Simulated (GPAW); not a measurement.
# Bands by layer and vacuum level of monolayer T-PtSe2, strain -1 %, part 2 of 3

Aim: the bands that angle-resolved photoemission would see on monolayer T-PtSe2, strain -1 %, and the vacuum level. Spin–orbit coupling is left out of the bands unless a step names it.

GPAW 26.7.0; DFT, PBEsol, PAW datasets of GPAW, plane waves, scalar-relativistic.

So far, gap on the k-mesh (eV): step 2 (relaxing the atoms) 1.64.

## 3. Bands by layer

The main run: bands along the zone's path, the DOS and the planar potential.

run.py reads:

```python
import json
import numpy as np
from ase import Atoms
from ase.parallel import paropen
from gpaw import GPAW, PW, FermiDirac, Mixer, MixerDif, setup_paths

setup_paths.insert(0, '.')
atoms = Atoms(['Se', 'Pt', 'Se'],
              cell=[[3.68676, 0.0, 0.0], [-1.84338, 3.192828, 0.0], [0.0, 0.0, 17.531]],
              scaled_positions=[[0.333332, 0.666665, 0.57441], [0.0, 0.0, 0.5], [0.666668, 0.333335, 0.42559]],
              pbc=(True, True, True))
params = dict(mode=PW(420),
              xc='PBEsol',
              kpts={'size': (12, 12, 1), 'gamma': True},
              occupations=FermiDirac(0.02),
              nbands=-8,
              maxiter=200,
              txt='gs.txt',
              mixer=Mixer(0.05, 8, 80))
atoms.calc = calc = GPAW(**params)
atoms.get_potential_energy()
ef = calc.get_fermi_level()
nk, ns = len(calc.get_ibz_k_points()), calc.get_number_of_spins()
out = dict(free=atoms.get_potential_energy(force_consistent=True), ef=ef, nel=calc.get_number_of_electrons(), cell=atoms.cell[:], frac=atoms.get_scaled_positions(wrap=False),
           eig=[[calc.get_eigenvalues(k, s) for k in range(nk)] for s in range(ns)], forces=atoms.get_forces(apply_constraint=False))
out['v'] = calc.get_electrostatic_potential().mean(axis=(0, 1))
out['site_potential'] = calc.get_atomic_electrostatic_potentials()
dos = calc.dos(shift_fermi_level=False)
e = ef + np.arange(-30, 12, 0.05)
out['e'], out['dos'] = e - ef, dos.raw_dos(e, width=0.12)
kpts = [[0.333333, 0.333333, 0.0], [0.316667, 0.316667, 0.0], [0.3, 0.3, 0.0], [0.283333, 0.283333, 0.0], ..., [0.35, 0.3, 0.0]]  # list cut here
bands = calc.fixed_density(kpts=kpts, symmetry='off', txt='bands.txt', convergence={'bands': -2})
out['band_e'] = [[bands.get_eigenvalues(k, s) for k in range(len(kpts))] for s in range(ns)]
bands.write('bands.gpw', mode='all')
with paropen('out.json', 'w') as f:
    json.dump(out, f, default=lambda a: a.tolist())
```

Launch:

```
$ gpaw-setup -f PBEsol Se > setup.log
$ gpaw-setup -f PBEsol Pt > setup.log
$ OMP_NUM_THREADS=1 mpirun -n 2 gpaw python run.py > run.log
```

Numbers of over 12 decimals in the logs are rounded to 6 here.

Output:

```text
__  _  _
 | _ |_)|_||  |
 |__||  | ||/\| - 26.7.0

units:  Angstrom and eV
cores:  2
OpenMP: True

Versions:

Paths:
        _gpaw.cpython-312-x86_64-linux-gnu.so

Git-hashes:

OMP_NUM_THREADS: 1

Environment variables:
  GPAW_CPUPY:          False
  GPAW_DEBUG:          False
  GPAW_MPI_BACKEND:    cgpaw
  GPAW_MPI_OPTIONS:    None
  GPAW_NO_C_EXTENSION: False
  GPAW_NO_GPU_MPI:     False
  GPAW_TRACE:          False
  GPAW_USE_GPUS:       False

Input parameters:
  mode=PW(ecut=420.0),
  kpts=MonkhorstPack(size=(12, 12, 1), gamma=True),
  maxiter=200,
  mixer=Pulay(name='pulay', nmaxold=8, beta=0.05, weight=80, sigma=0.015, g_ss=None),
  nbands=-8,
  occupations=Occupations(name='fermi-dirac', width=0.02, fixmagmom=False),
  xc=XC(name='PBEsol')

Diagonalizing LCAO Hamiltonian
Converting LCAO to pw mode

        Se

       Pt
            Se

Atoms  # Å, Bohr magnetons
|   | symbol |         x |        y |         z |    initial magnetic moments |
|---|--------|-----------|----------|-----------|-----------------------------|
| 0 |     Se | -0.000002 | 2.128547 | 10.069982 | ( 0.0000,  0.0000,  0.0000) |
| 1 |     Pt |  0.000000 | 0.000000 |  8.765500 | ( 0.0000,  0.0000,  0.0000) |
| 2 |     Se |  1.843382 | 1.064281 |  7.461018 | ( 0.0000,  0.0000,  0.0000) |

Unit cell  # Å
| periodic |         x |        y |         z |   lengths |     angles |
|----------|-----------|----------|-----------|-----------|------------|
|      yes |  3.686760 | 0.000000 |  0.000000 |  3.686760 |  90.000000 |
|      yes | -1.843380 | 3.192828 |  0.000000 |  3.686760 |  90.000000 |
|      yes |  0.000000 | 0.000000 | 17.531000 | 17.531000 | 119.999999 |

Number of symmetries: 2
Symmetry operations  # r_c * U_cc + t_c -> r_c
|   | kind |            matrix            |
|---|------|------------------------------|
| 0 |  E   |  1, 0, 0,  0, 1, 0,  0, 0, 1 |
| 1 |  i   | -1, 0, 0,  0,-1, 0,  0, 0,-1 |

BZ-sampling:
  Number of BZ points: 144
  Number of IBZ points: 74

  Monkhorst-Pack size: [12, 12, 1]
  Monkhorst-Pack shift: [0.041667, 0.041667, 0.0]

K-points  # in reciprocal-cell coordinates
|     |                                coordinates |     weight |
|-----|--------------------------------------------|------------|
|   0 | ( -0.00000000,  -0.00000000,   0.00000000) | 0.00694444 |
|   1 | ( -0.00000000,   0.08333333,   0.00000000) | 0.01388889 |
|   2 | ( -0.00000000,   0.16666667,   0.00000000) | 0.01388889 |
|   3 | ( -0.00000000,   0.25000000,   0.00000000) | 0.01388889 |
|   4 | ( -0.00000000,   0.33333333,   0.00000000) | 0.01388889 |
|   5 | ( -0.00000000,   0.41666667,   0.00000000) | 0.01388889 |
|   6 | ( -0.00000000,   0.50000000,   0.00000000) | 0.00694444 |
|   7 | (  0.08333333,  -0.41666667,   0.00000000) | 0.01388889 |
|   8 | (  0.08333333,  -0.33333333,   0.00000000) | 0.01388889 |
|   9 | (  0.08333333,  -0.25000000,   0.00000000) | 0.01388889 |
| ... |                                            |            |
|  73 | (  0.50000000,   0.50000000,   0.00000000) | 0.00694444 |

Plane wave coefficients: 4074
Cutoff: 420.0 eV

Spin-components: 1 (collinear spins)
Bands:           22
Projectors:      16
Spin-degeneracy: 2
Datatype:        complex128

  Storage: CPU
  Wave functions: 105_312_064 bytes (52_656_032 per core)
  Projectors: 110_098_976 bytes (55_049_488 per core)

Parallelization:
  kpt:    2
  domain: 1
  band:   1

Density:
  Valence electrons: 28.0
  Components: 1
  Grid points: [18 18 84]
  Charge: 0.0  # |e|

Potential:
  Grid points: [18 18 84]

species:
  Se:
    name:    Selenium
    Z:       34.0
    valence: 6
    core:    28
    charge:  0.0  # [|e|]
    compensation charges:
      type: gauss
      rc: 0.27  # [Å]
      lmax: 2
    cutoffs:
      filter: 1.77  # [Å]
      core: 2.67  # [Å]
    projectors
    | kind |    occ | energy [eV] | rcut [Å] |
    |------|--------|-------------|----------|
    |   4s |  2.000 |     -17.281 |    0.847 |
    |   4p |  4.000 |      -6.511 |    1.005 |
    |    s |        |       9.930 |    0.847 |
    |    p |        |      20.700 |    1.005 |
    |    d |        |       0.000 |    0.847 |

    Using partial waves for Se as LCAO basis

  Pt:
    name:    Platinum
    Z:       78.0
    valence: 16
    core:    62
    charge:  0.0  # [|e|]
    compensation charges:
      type: gauss
      rc: 0.41  # [Å]
      lmax: 2
    cutoffs:
      filter: 2.26  # [Å]
      core: 2.26  # [Å]
    projectors
    | kind |    occ | energy [eV] | rcut [Å] |
    |------|--------|-------------|----------|
    |   6s |  1.000 |      -5.666 |    1.307 |
    |   5p |  6.000 |     -56.073 |    1.371 |
    |   6p |  0.000 |      -0.783 |    1.371 |
    |   5d |  9.000 |      -6.179 |    1.307 |
    |    s |        |      21.545 |    1.307 |
    |    d |        |      21.032 |    1.307 |

    Using partial waves for Pt as LCAO basis

Reference energy: -632352.254211  # eV

eigensolver:
  PPCG
  Converge bands: occupied
  niter=2

density mixing:
  Pulay-Mixer
  Linear mixing parameters: 0.05
  Old densities: 8
  Fourier metric: weight=80, sigma=0.015

occupation numbers:
  Fermi-Dirac:
    width: 0.0200  # eV

poisson solver:
  ecut: 3360.0  # eV

xc functional:
  name: PBEsol with 2 nearest neighbor stencil

Initialization done in: 3.030 s

convergence criteria:
- Maximum [total energy] change in last 3 cyles: 0.0005 eV / valence electron
- Maximum integral of absolute [dens]ity change: 0.0001 electrons / valence electron
- Maximum integral of absolute [eigenst]ate change: 4e-08 eV^2 / valence electron
maximum number of iterations: 200

SCF iterations
|iter     |     time |      energy | eigst |  dens |
|---------|----------|-------------|-------|-------|
|iter:   1|          |  -17.043206 | +0.16 |       |
|iter:   2|          |  -16.683309 | -1.54 | -1.11 |
|iter:   3|          |  -16.140424 | -1.23 | -1.17 |
|iter:   4|          |  -16.054306 | -2.46 | -1.43 |
|iter:   5|          |  -16.032677 | -3.13 | -1.66 |
|iter:   6|          |  -16.019361 | -2.97 | -1.93 |
|iter:   7|          |  -16.019034c| -3.74 | -2.62 |
|iter:   8|          |  -16.018996c| -4.25 | -2.76 |
|iter:   9|          |  -16.018989c| -4.80 | -3.30 |
|iter:  10|          |  -16.019013c| -5.33 | -3.53 |
|iter:  11|          |  -16.019019c| -5.60 | -3.82 |
|iter:  12|          |  -16.019020c| -6.36 | -4.50c|
|iter:  13|          |  -16.019021c| -6.31 | -4.49c|
|iter:  14|          |  -16.019021c| -6.92 | -5.13c|
|iter:  15|          |  -16.019021c| -7.45c| -5.09c|

Converged in 15 steps
SCF loop duration: 70.382 s (4.692 s/step)
Energy contributions relative to reference atoms: (reference = -632352.254211)

Energy contributions:
  Kinetic:           2.901071
  Coulomb:          -5.190886
  Zero:             -0.627309
  External:          0.000000
  Xc:              -13.101897
  Entropy:          -0.000000
  Spinorbit:         0.000000
  ----------------------------
  Free energy:     -16.019021
  Extrapolated:    -16.019021

dipole moment: (-6.370278, -11.033645, 0.000133)  # |e|*Ang

Fermi level: -1.228
Eigenvalues  # (at kpt = [-0.000, -0.000, 0.000])
| band index |      eig [eV] | occ [0-2] |
|------------|---------------|-----------|
|          0 |       -54.771 |     2.000 |
|        ... |               |           |
|          6 |        -7.184 |     2.000 |
|          7 |        -7.177 |     2.000 |
|          8 |        -4.900 |     2.000 |
|          9 |        -4.899 |     2.000 |
|         10 |        -3.187 |     2.000 |
|         11 |        -2.587 |     2.000 |
|         12 |        -1.905 |     2.000 |
|         13 |        -1.905 |     2.000 |
|         14 |         1.143 |     0.000 |
|         15 |         1.143 |     0.000 |
|         16 |         2.715 |     0.000 |
|         17 |         3.344 |     0.000 |
|         18 |         3.758 |     0.000 |
|         19 |         3.833 |     0.000 |
|         20 |         5.227 |     0.000 |
|         21 |         5.789 |     0.000 |

Gap: 1.374 eV
Transition (v -> c):
  (s=0, k=1, n=13, [-0.00, 0.08, 0.00]) -> (s=0, k=36, n=14, [0.25, -0.00, 0.00])
Direct/indirect transitions are different
Direct gap: 1.653 eV
Transition at: (s=0, k=25, n=13, [0.17, 0.08, 0.00])

Forces  # eV/Ang
|        x |        y |        z |
|----------|----------|----------|
|  0.00002 | -0.00002 |  0.00038 |  # Se   0
|  0.00000 |  0.00000 |  0.00000 |  # Pt   1
| -0.00002 |  0.00002 | -0.00038 |  # Se   2

Force computation time: 0.341  # s

timing:  # [seconds]
  Total:  150.087  # ━━━━━━━━━━━━━━━━━━━━━━━━━━━━━━━━━━━━━━━━━━━━━━━━━━━━━━━━
  Init:     2.539  # ━
  SCF:     70.382  # ━━━━━━━━━━━━━━━━━━━━━━━━━━╸
  Forces:   0.341  #

Max RSS: 361.773  # MiB
```

It took 2.5 min on 2 MPI ranks of Intel Xeon at 2.80GHz (Skylake/Cascade Lake), shared host.

This step gave:

| Property | Result |
| --- | --- |
| Fermi energy | -1.228 eV |
| gap on the k-mesh | 1.374 eV |
| ionisation potential, upper face | 5.701 eV |
| upper vacuum level less the lowest empty level (Kohn–Sham affinity) | 4.352 eV |
| ionisation potential, lower face | 5.701 eV |
| gap on the path | 1.349 eV |

A(k,E), total over k along the path and E. Zero: valence-band maximum.

Ten even steps from '_' (0.05 eV⁻¹) to '@' (3.39 eV⁻¹), each cell a mean:
```
________________..--====++======::..::--::........::..______
____________________..--==--::..________::::::::::__________
________________________..__________________________________
______________________..::....______________________________
__________________::==**++**==--::::::::::----==--..________
..::------::..::------..__..--::..::::::--====--==**==--::..
**++------==**++--::__________::::..::--::..______..::==++**
......::::........______________..::::__________________....
________________....................________________________
______..::----==**##**********####++::..____________________
..::----::::++##++++++======++++++####++--..________........
**++--::--++==..__....--==--::..__..--++++++--::::++********
..::--++++::..__..::--::..::----......::====**##**==::::....
==++**++==--------::............--------==**@@@@%%**++++====
====::............::==++++++==--::::::--======--==++----====
**++==--::::--==**++==--::--==++++------::::......--++++++**
----++********==::..__________..::------====++******++==----
::::======++====::..............::==++++++++==--------==--::
%%**++++++######%%%%%%%%%%%%%%%%%%##**++==--::::::----==**##
--------::....::::::----==------::::::----::..____....------
________________________________________..::--------::..____
____________________________________________________________
```
Columns: k along the path (Å⁻¹) from 0 to 2.69; rows upwards: E (eV) from -7.03 to 5.39.

A(k,E), top over k along the path and E. Zero: valence-band maximum.

Ten even steps from '_' (0.005 eV⁻¹) to '@' (0.408 eV⁻¹), each cell a mean:
```
______________..==%%@@%%%%%%@@@@++::--==::::....::==::______
__________________..==##%%%%++::..____..::--====--..________
______________________........______________________________
______________________..::....______________________________
__________________..--======--::::....::::----==--..________
..::------::..::------..__..::::......::--++++==++**++==::..
##**==----==**++--::__________::::..::==--..______..--++**##
....::::::........______________..--::..______________......
______________......__________......________________________
______..::--==++##**++==--==++**##++::..____________________
..::----::::++********************####++--..________........
**++--::--++--..__....==++==::..__..::====++--::::==++**++**
....::====..______..::::::::::::..____..----==++++--::......
::::::::............__________........::::======::::::::::::
......________________________________..........::::........
++==--::..........______________________..........::--==++++
::--======--::..__________________....::------======------::
__......::::--::....____________..::--::::::::............__
::::....::------======------======--::::..____________....::
..........________........................______________....
____________________________________________........________
____________________________________________________________
```
Columns: k along the path (Å⁻¹) from 0 to 2.69; rows upwards: E (eV) from -7.03 to 5.39.

A(k,E), middle over k along the path and E. Zero: valence-band maximum.

Values in eV⁻¹, 12 rows by 16 columns, each cell a mean:
```
0.02 0.02 0.02 0.02 0.03 0.11 0.22 0.16 0.06 0.09 0.21 0.22 0.22 0.21 0.06 0.02
0.02 0.02 0.02 0.02 0.02 0.03 0.06 0.04 0.02 0.02 0.03 0.05 0.06 0.04 0.02 0.02
0.05 0.09 0.09 0.04 0.08 0.17 0.20 0.19 0.13 0.11 0.12 0.20 0.27 0.23 0.10 0.05
0.36 0.29 0.28 0.30 0.22 0.09 0.03 0.05 0.15 0.19 0.25 0.18 0.10 0.16 0.29 0.36
0.07 0.07 0.08 0.09 0.09 0.08 0.07 0.07 0.09 0.12 0.06 0.04 0.03 0.03 0.05 0.06
0.20 0.26 0.26 0.43 0.51 0.43 0.36 0.39 0.48 0.50 0.32 0.11 0.06 0.08 0.15 0.19
0.59 0.46 0.49 0.28 0.11 0.18 0.23 0.20 0.13 0.15 0.40 0.54 0.50 0.55 0.56 0.61
0.59 0.74 0.63 0.42 0.27 0.26 0.37 0.31 0.26 0.32 0.45 0.93 1.35 1.12 0.75 0.59
0.80 0.62 0.44 0.49 0.68 0.77 0.72 0.75 0.74 0.57 0.53 0.44 0.33 0.47 0.67 0.81
0.39 0.54 0.66 0.70 0.54 0.32 0.26 0.28 0.43 0.71 0.72 0.59 0.58 0.54 0.49 0.39
0.57 0.49 0.53 0.58 0.76 1.00 1.07 1.05 0.88 0.62 0.49 0.29 0.17 0.21 0.38 0.56
0.05 0.06 0.05 0.05 0.06 0.07 0.08 0.07 0.06 0.05 0.06 0.18 0.27 0.24 0.12 0.06
```
Columns: k along the path (Å⁻¹) from 0 to 2.69; rows upwards: E (eV) from -7.03 to 5.39.

(Part 2 of 3 ends here.)

[Logs are printed without paths, hosts, clocks, repeated set-up lines and the standing remarks that a program may print on its own settings, such as how far it seeks lower states.]

[Hosts, paths, dates, database ids (printed as entryN), source tags and the programs' standing remarks are cut or masked in the printed files.]

[Maps of the electrostatic potential energy from the unnamed code leave out the sawtooth potential of an applied field or a dipole correction, so their vacuum need not be flat; work functions include it.]
